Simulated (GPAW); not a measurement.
# Li2HN (R3m): changed settings of a GW run in GPAW

Aim: change inputs of a GW run on Li2HN (R3m) and see what moves.

Method: LDA and many-body steps on it, plane waves, in GPAW 26.7.0.

### Step 1. The starting structure

The structure is trigonal, space group R3m (No. 160). Conventional cell: a = 3.603 Å, b = 3.603 Å, c = 9.097 Å, α = 90.00°, β = 90.00°, γ = 120.00°. Nearest to Li lie 1 H at 1.76 Å and 3 N at 2.09 Å. Nearest to Li lie 4 N at 2.07 to 2.29 Å and 3 H at 2.08 Å. H has 1 N at 1.03 Å and 4 Li at 1.76 to 2.08 Å nearest. Nearest to N lie 1 H at 1.03 Å and 7 Li at 2.07 to 2.29 Å. Farther neighbours and most contacts between anions are not listed.

As a file:

```xyz
4
Lattice="1.8016 1.0401 3.0323 -1.8016 1.0401 3.0323 0.0000 -2.0803 3.0323" Properties=species:S:1:pos:R:3 pbc="T T T"
Li    0.0000    0.0000    2.5673
Li    0.0000    0.0000    6.7977
H     0.0000    0.0000    0.8052
N     0.0000    0.0000    8.8698
```

The cell and positions are those that the Materials Project relaxed with its own functionals (PBE, PBE+U or r2SCAN), kept fixed.

### Step 2. Base

This step: GPAW 26.7.0; G0W0 on LDA, plane waves, PAW.

Now the one-shot GW correction: screening in the RPA, then the self-energy of the levels asked for.

Input file run.py:

```python
import json
import numpy as np
from gpaw.mpi import world
from gpaw.response.g0w0 import G0W0

gw = G0W0('full.gpw',
    filename='gw',
    kpts=[0],
    bands=(2, 6),
    ecut=60,
    nbands=35,
    integrate_gamma='WS',
    ppa=True)
gw.calculate()
res = {mode: {k: v for k, v in r.items() if k != 'sigma_eskwn'}
       for mode, r in gw.all_results.items()}

if world.rank == 0:
    with open('result.json', 'w') as f:
        json.dump(res, f, default=lambda x: x.tolist())
```

On the command line:

```
$ mpirun -n 4 gpaw python run.py
```

Numbers of over 12 decimals in the logs are rounded to 6 here.

Output:

```text
Using integrator: PointIntegrator
FrequencyGridDescriptor(from 0.000+0.000j to 0.000+27.211j eV, 2 points)
Nonperiodic BCs:  [False False False]
Using integrator: PointIntegrator
FrequencyGridDescriptor(from 0.000+0.000j to 0.000+27.211j eV, 2 points)
Nonperiodic BCs:  [False False False]
  ___  _ _ _
 |   || | | |
 | | || | | |
 |__ ||_____|
 |___|

BZ k-points: Symmetries present (total): 6

  [... matrices ...]
64 k-points: 4 x 4 x 4 Monkhorst-Pack grid + [1/8,1/8,1/8]
13 k-points in the irreducible part of the Brillouin zone
       k-points in crystal coordinates                weights
   0:     0.00000000    0.00000000    0.00000000          1/64
   1:     0.25000000    0.00000000   -0.25000000          6/64
   2:     0.25000000    0.00000000    0.00000000          6/64
   3:     0.25000000    0.25000000   -0.25000000          6/64
   4:     0.25000000    0.25000000    0.00000000          6/64
   5:     0.25000000    0.25000000    0.25000000          2/64
   6:     0.50000000    0.00000000    0.00000000          3/64
   7:     0.50000000    0.25000000   -0.25000000          6/64
   8:     0.50000000    0.25000000    0.00000000         12/64
   9:     0.50000000    0.25000000    0.25000000          6/64
          ...
  12:     0.50000000    0.50000000    0.50000000          1/64

Distributing spins, k-points and bands (1 x 1 x 4) over 4 processes
Number of blocks: 1

Quasi particle states:
k-points (IBZ indices): [0]
Band range: (2, 6)
  [... matrices ...]
Computational parameters:
Plane wave cut-off: 60 eV
Number of bands: 35
Coulomb cutoff: None
Broadening: 0.1 eV

fxc modes: GW
Kernel: RPA
Using Godby-Needs plasmon-pole approximation:
  Fitting energy: i*E0, E0 = 1.000 Hartree
Summing all q:

Calculating screened Coulomb potential
No Coulomb truncation
FrequencyGridDescriptor(from 0.000+0.000j to 0.000+27.211j eV, 2 points)
Removing empty qpoint cache files...

Calculating chi0 body with:
    Ground state adapter containing:
    Number of spins: 1
    Number of kpoints: 64
    Number of irreducible kpoints: 13
    Number of completely occupied states: 4
    Number of partially occupied states: 4
    Occupied states memory: 0.565247 M / cpu

    Linear response parametrization:
    q_c: [0.0, 0.0, 0.0]
    Number of frequency points: 2
    Planewave cutoff: 60.0
    Number of bands: 35
    Number of planewaves: 27
    Broadening (eta): 1e-06
    comm.size: 4
    kncomm.size: 4
    blockcomm.size: 1

    Memory estimate of potentially large arrays:
        chi0_wGG: 0.022247 M / cpu
Integrating chi0 body.

Symmetries of q_c:
    Direct symmetries (Uq -> q): 6
    Indirect symmetries (TUq -> q): 6
In total 12 allowed symmetries.

  [... matrices ...]
13 groups of equivalent kpoints. 79.6875% reduction.

Integral kind: response function
Integrating chi0 head and wings.

Symmetries of q_c:
    Direct symmetries (Uq -> q): 6
    Indirect symmetries (TUq -> q): 6
In total 12 allowed symmetries.

  [... matrices ...]
13 groups of equivalent kpoints. 79.6875% reduction.

Integral kind: response function wings

Calculating chi0 body with:
    Ground state adapter containing:
    Number of spins: 1
    Number of kpoints: 64
    Number of irreducible kpoints: 13
    Number of completely occupied states: 4
    Number of partially occupied states: 4
    Occupied states memory: 0.565247 M / cpu

[... the further q-points ...]

Results:
f:      Occupation numbers
eps:     KS-eigenvalues [eV]
vxc:     KS vxc [eV]
exx:     Exact exchange [eV]
sigma:   Self-energies [eV]
dsigma:  Self-energy derivatives
Z:       Renormalization factors
qp:      QP-energies [eV]

k-point 0 (0): (0.000, 0.000, 0.000)                GW
band       f     eps     vxc     exx   sigma  dsigma       Z      qp
                                                                   GW
   2   1.000   1.493 -16.767 -20.555   3.266  -0.284   0.779   1.087
   3   1.000   1.493 -16.767 -20.555   3.266  -0.284   0.779   1.086
   4   0.000   3.912 -11.212  -6.654  -3.303  -0.217   0.822   4.943
   5   0.000   8.139  -9.635  -4.160  -3.669  -0.214   0.824   9.627
```

It took 7.8 s on 4 MPI ranks of Arm Neoverse V2, shared host; peak memory 0.83 GiB; 31 s of CPU time.

This step gave:

```yaml
g0w0_gap_on_the_points_computed: 3.857 eV
least_direct_g0w0_gap_on_the_computed_points: 3.857 eV
z_at_the_valence_top: 0.7789
z_at_the_conduction_bottom: 0.8220
starting_gap_on_the_mesh: 2.419 eV
k_of_the_valence_top: 0, 0, 0
k_of_the_conduction_bottom: 0, 0, 0
```

The gap on the mesh goes from 2.42 eV to 3.86 eV, a correction of +1.44 eV.

### Step 3. Low response cutoff

Changes to run.py since step 2:

```diff
@@ -9,4 +9,4 @@
     bands=(2, 6),
-    ecut=60,
-    nbands=35,
+    ecut=20,
+    nbands=55,
     integrate_gamma='WS',
```

On the command line:

```
$ mpirun -n 4 gpaw python run.py
```

Output:

```text
Using integrator: PointIntegrator
FrequencyGridDescriptor(from 0.000+0.000j to 0.000+27.211j eV, 2 points)
Nonperiodic BCs:  [False False False]
Using integrator: PointIntegrator
FrequencyGridDescriptor(from 0.000+0.000j to 0.000+27.211j eV, 2 points)
Nonperiodic BCs:  [False False False]
  ___  _ _ _
 |   || | | |
 | | || | | |
 |__ ||_____|
 |___|

BZ k-points: Symmetries present (total): 6

  [... matrices ...]
64 k-points: 4 x 4 x 4 Monkhorst-Pack grid + [1/8,1/8,1/8]
13 k-points in the irreducible part of the Brillouin zone
       k-points in crystal coordinates                weights
   0:     0.00000000    0.00000000    0.00000000          1/64
   1:     0.25000000    0.00000000   -0.25000000          6/64
   2:     0.25000000    0.00000000    0.00000000          6/64
[...]
9:     0.50000000    0.25000000    0.25000000          6/64
          ...
  12:     0.50000000    0.50000000    0.50000000          1/64

Distributing spins, k-points and bands (1 x 1 x 4) over 4 processes
Number of blocks: 1

Quasi particle states:
k-points (IBZ indices): [0]
Band range: (2, 6)
  [... matrices ...]
Computational parameters:
Plane wave cut-off: 20 eV
Number of bands: 55
Coulomb cutoff: None
Broadening: 0.1 eV

fxc modes: GW
Kernel: RPA
Using Godby-Needs plasmon-pole approximation:
  Fitting energy: i*E0, E0 = 1.000 Hartree
Summing all q:

Calculating screened Coulomb potential
No Coulomb truncation
FrequencyGridDescriptor(from 0.000+0.000j to 0.000+27.211j eV, 2 points)
Removing empty qpoint cache files...

Calculating chi0 body with:
    Ground state adapter containing:
    Number of spins: 1
    Number of kpoints: 64
    Number of irreducible kpoints: 13
    Number of completely occupied states: 4
    Number of partially occupied states: 4
    Occupied states memory: 0.565247 M / cpu

    Linear response parametrization:
    q_c: [0.0, 0.0, 0.0]
    Number of frequency points: 2
    Planewave cutoff: 20.0
    Number of bands: 55
    Number of planewaves: 9
    Broadening (eta): 1e-06
    comm.size: 4
    kncomm.size: 4
    blockcomm.size: 1

    Memory estimate of potentially large arrays:
        chi0_wGG: 0.00247192 M / cpu
Integrating chi0 body.

Symmetries of q_c:
    Direct symmetries (Uq -> q): 6
    Indirect symmetries (TUq -> q): 6
In total 12 allowed symmetries.

  [... matrices ...]
13 groups of equivalent kpoints. 79.6875% reduction.

Integral kind: response function
Integrating chi0 head and wings.

Symmetries of q_c:
    Direct symmetries (Uq -> q): 6
    Indirect symmetries (TUq -> q): 6
In total 12 allowed symmetries.

  [... matrices ...]
13 groups of equivalent kpoints. 79.6875% reduction.

Integral kind: response function wings

Calculating chi0 body with:
    Ground state adapter containing:
    Number of spins: 1
    Number of kpoints: 64
    Number of irreducible kpoints: 13
    Number of completely occupied states: 4
    Number of partially occupied states: 4
    Occupied states memory: 0.565247 M / cpu

[... the further q-points ...]

Results:
f:      Occupation numbers
eps:     KS-eigenvalues [eV]
vxc:     KS vxc [eV]
exx:     Exact exchange [eV]
sigma:   Self-energies [eV]
dsigma:  Self-energy derivatives
Z:       Renormalization factors
qp:      QP-energies [eV]

k-point 0 (0): (0.000, 0.000, 0.000)                GW
band       f     eps     vxc     exx   sigma  dsigma       Z      qp
                                                                   GW
   2   1.000   1.493 -16.767 -20.555   3.180  -0.246   0.802   1.005
   3   1.000   1.493 -16.767 -20.555   3.180  -0.246   0.802   1.005
   4   0.000   3.912 -11.212  -6.654  -3.442  -0.206   0.829   4.837
   5   0.000   8.139  -9.635  -4.160  -3.741  -0.209   0.827   9.573
```

It took 10 s on 4 MPI ranks; peak memory 0.86 GiB.

Numbers from this step:

* G0W0 gap on the points computed: 3.832 eV
* least direct G0W0 gap on the computed points: 3.832 eV
* Z at the valence top: 0.8023
* Z at the conduction bottom: 0.8292
* starting gap on the mesh: 2.419 eV
* k of the valence top: 0, 0, 0
* k of the conduction bottom: 0, 0, 0

### Step 4. Correction for sheets without truncation

Changes to run.py since step 3:

```diff
@@ -9,6 +9,7 @@
     bands=(2, 6),
-    ecut=20,
+    ecut=80,
     nbands=55,
-    integrate_gamma='WS',
-    ppa=True)
+    integrate_gamma='sphere',
+    ppa=True,
+    q0_correction=True)
 gw.calculate()
```

On the command line:

```
$ mpirun -n 4 gpaw python run.py
```

Output:

```text
Using integrator: PointIntegrator
FrequencyGridDescriptor(from 0.000+0.000j to 0.000+27.211j eV, 2 points)
Nonperiodic BCs:  [False False False]
Using integrator: PointIntegrator
FrequencyGridDescriptor(from 0.000+0.000j to 0.000+27.211j eV, 2 points)
Nonperiodic BCs:  [False False False]

--- the script ended with ---
AssertionError
```

It took 12 s on 4 MPI ranks; peak memory 0.54 GiB.

The run stopped with an error after 12 s.

The fault put into this input: correction for sheets without truncation.

### Step 5. Side by side

Times are wall times on 4 MPI ranks of Arm Neoverse V2, shared host, good to a factor of about two.

```
                run   mesh  bands  screening cutoff (eV)  DFT gap (eV)  gap on the mesh (eV)  direct (eV)   time
               base  4×4×4     35                     60         2.419                 3.857        3.857  7.8 s
low response cutoff  4×4×4     55                     20         2.419                 3.832        3.832   10 s
```

### Step 6. Summary of results

| Quantity | Value |
| --- | --- |
| base | 3.857 eV |
| low response cutoff | 3.832 eV |
| known limits | not at the basis limit; coarse k mesh |

What this shows: Low response cutoff: −0.024 eV against base (keys changed: ecut_chi and nbands; the shift is their joint effect). Bands and cutoff are finite, so the gap is not at the basis limit. The miss can reach some tenths of an eV and take either sign; the mesh is an error of its own. These stock PAW sets were not made for GW. In the G0W0 runs levels were corrected at 1 k point alone, so a gap called «on the mesh» is the least over those, and an edge elsewhere would be missed. The 4×4×4 mesh is coarse for this cell, which bears on the long-range parts of exchange and screening.

[Paths, hosts, dates, memory and timing lines, banners, echoed tables and standing remarks are left out of the program output.]

[Logs are printed without paths, hosts, clocks, repeated set-up lines and the standing remarks that a program may print on its own settings, such as how far it seeks lower states.]

[Runs of the session that timed out or met a known fault of the program may be left out.]

[Hosts, paths, dates, database ids (printed as entryN), source tags and the programs' standing remarks are cut or masked in the printed files.]
